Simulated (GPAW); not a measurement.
## CaP2 (model structure): optical spectrum from first principles

Aim: the dielectric function of CaP2 (model structure), and the optical constants that follow from it. The structure is a model built here, which may or may not match a known phase. It was built so: All N replaced by P and Sr replaced by Ca in the I4/mmm structure of SrN2. The cell given below was relaxed beforehand with the unnamed code.

Method: DFT, PBE, plane-wave PAW (GPAW data sets), scalar-relativistic, RPA, optical limit, in GPAW 26.7.0.

### Step 1. Set-up

Symmetry: I4/mmm, No. 139, tetragonal system. Conventional cell: a = 4.069 Å, b = 4.069 Å, c = 7.957 Å, α = 90.00°, β = 90.00°, γ = 90.00°. Ca has 10 P at 2.94 to 3.06 Å nearest. Nearest to P lie 1 P at 2.08 Å and 5 Ca at 2.94 to 3.06 Å. All N replaced by P and Sr replaced by Ca in the I4/mmm structure of SrN2. Farther neighbours are not listed.

As a file:

```cif
data_structure
_symmetry_space_group_name_H-M 'P 1'
_symmetry_Int_Tables_number 1
_cell_length_a 4.9098
_cell_length_b 4.9098
_cell_length_c 4.9098
_cell_angle_alpha 131.044
_cell_angle_beta 131.044
_cell_angle_gamma 71.743
_cell_volume 65.86
loop_
_atom_site_label
_atom_site_type_symbol
_atom_site_fract_x
_atom_site_fract_y
_atom_site_fract_z
_atom_site_occupancy
Ca1 Ca 0.00000 0.00000 0.00000 1
P2 P 0.63073 0.63073 0.00000 1
P3 P 0.36927 0.36927 0.00000 1
```

### Step 2. Bands for the response

At the fixed density, many empty bands are solved on the mesh of the response, since the spectrum sums over them.

This step: DFT, PBE, plane-wave PAW (GPAW data sets), scalar-relativistic, bands at fixed density (GPAW 26.7.0).

Input file nscf.py:

```python
from ase.dft.bandgap import bandgap
from gpaw import GPAW, FermiDirac

calc = GPAW('gs.gpw').fixed_density(kpts={'size': (14, 14, 14), 'gamma': True}, nbands=32, convergence={'bands': 26},
                                    occupations=FermiDirac(0.05), txt='nscf.txt')
print('gap (eV)', bandgap(calc, output=None)[0])
print('direct gap (eV)', bandgap(calc, direct=True, output=None)[0])
calc.write('full.gpw', mode='all')
```

Started as:

```
$ OMP_NUM_THREADS=1 python nscf.py
```

Numbers of over 12 decimals in the logs are rounded to 6 here.

The log of the run:

```text
Diagonalizing LCAO Hamiltonian
Converting LCAO to pw mode
convergence criteria:
- Maximum integral of absolute [eigenst]ate change: 4e-08 eV^2 / valence electron
maximum number of iterations: 150

SCF iterations
|iter     |      energy | eigst |  dens |
|iter:   1||             | +2.78 |       |
|iter:   2||             | +1.24 |       |
|iter:   3||             | -0.66 |       |
|iter:   4||             | -2.20 |       |
|iter:   5||             | -3.78 |       |
|iter:   6||             | -5.05 |       |
|iter:   7||             | -6.55 |       |
|iter:   8||             | -7.45c|       |
SCF steps: 8
  __  _  _
 | _ |_)|_||  |
 |__||  | ||/\| - 26.7.0

Versions:
  Python: 3.12.14
  ASE:    3.29.0
  Numpy:  2.5.5
  Scipy:  1.18.1
  Libxc:  7.0.0

Input parameters:
  mode=PW(ecut=400.0),
  convergence={'bands': 26},
  gpts=array([24, 24, 24]),
  kpts=MonkhorstPack(size=(14, 14, 14), gamma=True),
  maxiter=150,
  nbands=32,
  occupations=Occupations(name='fermi-dirac', width=0.05, fixmagmom=False),
  parallel={},
  xc=XC(name='PBE')

--- standard output ---
gap (eV) 0.0
direct gap (eV) 0.0
```

It took 2.3 min on 1 thread of Arm Neoverse V2, shared host; peak memory 0.36 GiB.

### Step 3. Dielectric function, RPA

Transitions between filled and empty bands, summed over the zone, give the optical response, so mesh, band count and broadening shape it.

The induced potential is part of this response.

This step: DFT, PBE, plane-wave PAW (GPAW data sets), scalar-relativistic, RPA, optical limit (GPAW 26.7.0).

Input file df.py:

```python
from gpaw.response.df import DielectricFunction

df = DielectricFunction('full.gpw', frequencies={'type': 'nonlinear', 'domega0': 0.03, 'omega2': 8},
                        ecut=30,
                        eta=0.1,
                        nbands=26,
                        rate=0.03,
                        txt='df.txt')
for direction in ['x', 'z']:
    df.get_dielectric_function(xc='RPA', direction=direction, filename=f'df_{direction}.csv')
```

Started as:

```
$ OMP_NUM_THREADS=1 python df.py
```

The log of the run:

```text
Using integrator: PointIntegrator
NonLinearFrequencyDescriptor(from 0.000 to 56.140 eV, 480 points)
Nonperiodic BCs:  [False False False]
Using integrator: PointIntegrator
NonLinearFrequencyDescriptor(from 0.000 to 56.140 eV, 480 points)
Nonperiodic BCs:  [False False False]
Using integrator: PointIntegrator

Calculating chi0 body with:
    Ground state adapter containing:
    Number of spins: 1
    Number of kpoints: 2744
    Number of irreducible kpoints: 244
    Number of completely occupied states: 9
    Number of partially occupied states: 11

    Linear response parametrization:
    q_c: [0.0, 0.0, 0.0]
    Number of frequency points: 480
    Planewave cutoff: 30.0
    Number of bands: 26
    Number of planewaves: 23
    Broadening (eta): 0.1

Integrating chi0 body.

Symmetries of q_c:
    Direct symmetries (Uq -> q): 16
    Indirect symmetries (TUq -> q): 0
In total 16 allowed symmetries.

244 groups of equivalent kpoints. 91.107872% reduction.

Integral kind: spectral function

Calculating chi0 optical extensions with:
    Ground state adapter containing:
    Number of spins: 1
    Number of kpoints: 2744
    Number of irreducible kpoints: 244
    Number of completely occupied states: 9
    Number of partially occupied states: 11

    Linear response parametrization:
    Number of frequency points: 480
    Planewave cutoff: 30.0
    Number of bands: 26
    Number of planewaves: 23
    Broadening (eta): 0.1
Integrating chi0 head and wings.

Symmetries of q_c:
    Direct symmetries (Uq -> q): 16
    Indirect symmetries (TUq -> q): 0
In total 16 allowed symmetries.

244 groups of equivalent kpoints. 91.107872% reduction.

Integral kind: spectral function wings

Calculating drude chi0 with:
    Number of frequency points:480
    Plasma frequency decay rate: 0.03 eV

    Ground state adapter containing:
    Number of spins: 1
    Number of kpoints: 2744
    Number of irreducible kpoints: 244
    Number of completely occupied states: 9
    Number of partially occupied states: 11

Symmetries of q_c:
    Direct symmetries (Uq -> q): 16
    Indirect symmetries (TUq -> q): 0
In total 16 allowed symmetries.

244 groups of equivalent kpoints. 91.107872% reduction.

Integral kind: intraband
Plasma frequency:
[[3.9 -0.j 0.  +0.j 0.  -0.j]
 [0.  +0.j 3.9 -0.j 0.  -0.j]
 [0.  -0.j 0.  -0.j 6.93+0.j]]
```

Run time: 33 s. Hardware: 1 thread; peak memory 0.24 GiB.

The Im ε has structure finer than the step of the table below, so its rows give means over 0.5 eV, whole bins alone (the curve runs from 0.305 to 16.1 eV). Peaks (eV: height): E ∥ x 3.59: 6.73, 6.49: 5.31; E ∥ z 2.66: 8.53, 3.64: 9.81, 5.87: 7.67.

Sum at mesh points, not converged in k. Im ε against photon energy; means over each step:

```csv
photon energy (eV),E ∥ x,E ∥ z
1.0,9.98,5.09
1.5,4.83,2.47
2.0,2.24,4.71
2.5,3.09,7.35
3.0,3.95,6.29
3.5,6.30,8.47
4.0,5.32,5.97
4.5,4.50,4.38
5.0,3.84,4.08
5.5,3.78,6.71
6.0,4.26,7.25
6.5,5.18,5.26
7.0,4.78,4.13
7.5,4.20,3.55
8.0,3.14,3.23
8.5,3.20,2.47
9.0,2.99,2.10
9.5,2.28,2.03
10.0,1.97,2.04
10.5,1.70,1.61
11.0,1.71,1.38
11.5,1.58,1.20
12.0,1.37,1.11
12.5,1.29,0.973
13.0,1.27,0.835
13.5,1.09,0.596
14.0,1.14,0.558
14.5,1.27,0.537
15.0,1.28,0.498
15.5,0.952,0.459
```

Values under 1 per cm are given as 1; sum at mesh points, not converged in k. Absorption coefficient against photon energy:

```csv
photon energy (eV),E ∥ x (1/cm),E ∥ z (1/cm)
0.492,3.6e5,7.1e5
1.010,3.6e5,6.7e5
1.486,3.8e5,5.7e5
1.985,1.7e5,4.0e5
2.508,2.2e5,4.7e5
3.018,2.4e5,5.0e5
3.510,4.8e5,7.0e5
3.980,5.5e5,8.1e5
4.516,5.9e5,7.0e5
4.981,5.8e5,5.5e5
5.515,5.9e5,9.5e5
6.021,6.7e5,1.2e6
6.494,9.3e5,1.3e6
6.985,1.0e6,1.2e6
7.496,1.2e6,1.2e6
8.026,1.1e6,1.4e6
8.516,1.1e6,1.3e6
9.023,1.3e6,1.2e6
9.483,1.2e6,1.2e6
10.026,1.1e6,1.3e6
10.519,1.1e6,1.3e6
11.029,1.1e6,1.3e6
11.479,1.1e6,1.3e6
12.023,1.0e6,1.2e6
12.504,1.0e6,1.2e6
13.000,1.1e6,1.2e6
13.512,9.3e5,1.1e6
14.040,9.5e5,9.6e5
14.493,1.1e6,9.8e5
14.960,1.3e6,8.7e5
15.536,1.2e6,9.3e5
16.031,1.0e6,7.1e5
```

The reflectivity at normal incidence has structure finer than the step of the table below, so its rows give means over 0.5 eV, whole bins alone (the curve runs from 0.305 to 16.1 eV). Peaks (eV: height): E ∥ x 3.68: 29.8, 7.61: 32.3, 9.15: 31.1, 15.54: 23.4; E ∥ z 2.78: 44.0, 3.76: 47.1, 6.39: 45.3, 7.32: 43.5, 8.09: 44.9, 10.52: 40.3, 13.43: 44.5.

Sum at mesh points, not converged in k. Table of reflectivity at normal incidence by photon energy; means over each step:

```csv
photon energy (eV),E ∥ x (%),E ∥ z (%)
1.0,69.0,96.8
1.5,57.8,90.2
2.0,18.2,49.6
2.5,16.5,37.6
3.0,21.0,35.2
3.5,28.1,38.1
4.0,26.5,41.9
4.5,23.9,31.5
5.0,20.3,22.3
5.5,19.5,31.4
6.0,21.4,39.4
6.5,26.6,43.9
7.0,28.2,40.1
7.5,30.9,40.0
8.0,27.4,41.9
8.5,24.9,41.2
9.0,30.1,38.9
9.5,28.6,33.3
10.0,25.7,37.0
10.5,23.3,39.8
11.0,20.6,37.7
11.5,21.9,38.0
12.0,20.1,35.7
12.5,17.6,37.3
13.0,17.9,39.0
13.5,15.4,41.5
14.0,13.3,34.1
14.5,14.5,32.3
15.0,19.6,28.2
15.5,22.3,31.2
```

The loss function −Im 1/ε at q → 0 has structure finer than the step of the table below, so its rows give means over 0.5 eV, whole bins alone (the curve runs from 0.305 to 16.1 eV). Peaks (eV: height): E ∥ x 1.95: 0.457, 13.43: 0.958.

Sum at mesh points, not converged in k. Loss function −Im 1/ε at q → 0 against energy loss; means over each step:

```csv
energy loss (eV),E ∥ x,E ∥ z
1.0,0.0495,0.00264
1.5,0.126,0.0174
2.0,0.342,0.142
2.5,0.154,0.137
3.0,0.105,0.156
3.5,0.118,0.116
4.0,0.170,0.156
4.5,0.201,0.226
5.0,0.216,0.217
5.5,0.199,0.138
6.0,0.182,0.135
6.5,0.176,0.161
7.0,0.207,0.206
7.5,0.237,0.230
8.0,0.316,0.233
8.5,0.312,0.287
9.0,0.319,0.345
9.5,0.410,0.408
10.0,0.486,0.371
10.5,0.574,0.412
11.0,0.582,0.496
11.5,0.623,0.553
12.0,0.726,0.637
12.5,0.777,0.684
13.0,0.786,0.746
13.5,0.906,0.977
14.0,0.846,1.36
14.5,0.773,1.51
15.0,0.770,1.82
15.5,1.02,1.88
```

Sum at mesh points, not converged in k. Im ε, E ∥ x against photon energy; read off at these points:

```csv
photon energy (eV),without local fields,with local fields
0.50,17.5,17.1
1.00,10.8,10.1
1.50,5.31,4.83
2.00,2.25,2.03
2.50,3.65,3.47
3.00,4.53,3.70
3.50,8.54,6.38
3.59,8.94,6.72
4.00,6.85,5.39
4.50,5.86,4.65
5.00,5.20,4.01
5.50,5.14,3.82
6.00,5.67,4.07
6.39,7.15,5.24
6.50,7.05,5.30
7.00,6.10,4.71
7.50,5.40,4.37
8.00,4.26,3.13
8.50,4.30,3.25
9.00,2.81,3.02
9.50,2.23,2.31
10.00,2.12,1.97
10.50,1.84,1.63
11.00,1.89,1.71
11.50,1.50,1.61
12.00,1.29,1.34
12.50,1.16,1.29
13.00,0.901,1.29
13.50,0.710,1.05
14.00,0.548,1.11
14.50,0.374,1.26
15.00,0.254,1.35
15.50,0.199,0.947
16.00,0.208,0.780
```

Optical constants at common wavelengths, from n + ik = √ε:

```csv
wavelength (nm),n x,k x,R (%) x,1/α x,n z,k z,R (%) z,1/α z
1550,1.35,4.245,77.1,29 nm,0.47,8.522,97.5,14 nm
1064,1.36,3.076,63.8,28 nm,0.31,5.450,96.1,16 nm
633,1.14,0.926,16.2,54 nm,1.20,1.994,45.6,25 nm
532,1.91,0.710,14.8,60 nm,1.72,1.808,35.5,23 nm
365,2.41,1.255,27.0,23 nm,2.19,1.748,33.8,17 nm
308,1.95,1.391,26.7,18 nm,1.41,1.950,41.3,13 nm
248,1.75,1.145,21.1,17 nm,1.72,1.102,20.1,18 nm
```

A polished face would reflect 27 % of daylight and look faintly pink-red (CIE x = 0.316, y = 0.313 under D65).

### Step 4. Summary of results

**Reading.** At this level (PBE, RPA) CaP2 is a metal. The mesh is too coarse to trust the carriers' weight, the reflectivity or the colour to better than tens of per cent. A polished face would reflect 27 % of daylight and look faintly pink-red (CIE x = 0.316, y = 0.313 under D65). The carriers' damping of 0.03 eV is typed, not computed; it shapes the response at the lowest energies. The curves end at 16 eV, about where the summed bands run out. GPAW's carrier term has the form −ωp²/(ω + i·rate)², which damps like twice the rate and fails at low energy, so the curves leave the lowest energies out. The sum runs over mesh points 0.16 Å⁻¹ apart with no interpolation, so peaks are partly noise of the mesh, and the Drude plasma energy, a sum over the Fermi surface, isn't converged.

[Machine, clock and banner lines and Python warnings are left out of the logs.]

[Logs are printed without paths, hosts, clocks, repeated set-up lines and the standing remarks that a program may print on its own settings, such as how far it seeks lower states.]

[Hosts, paths, dates, database ids (printed as entryN), source tags and the programs' standing remarks are cut or masked in the printed files.]
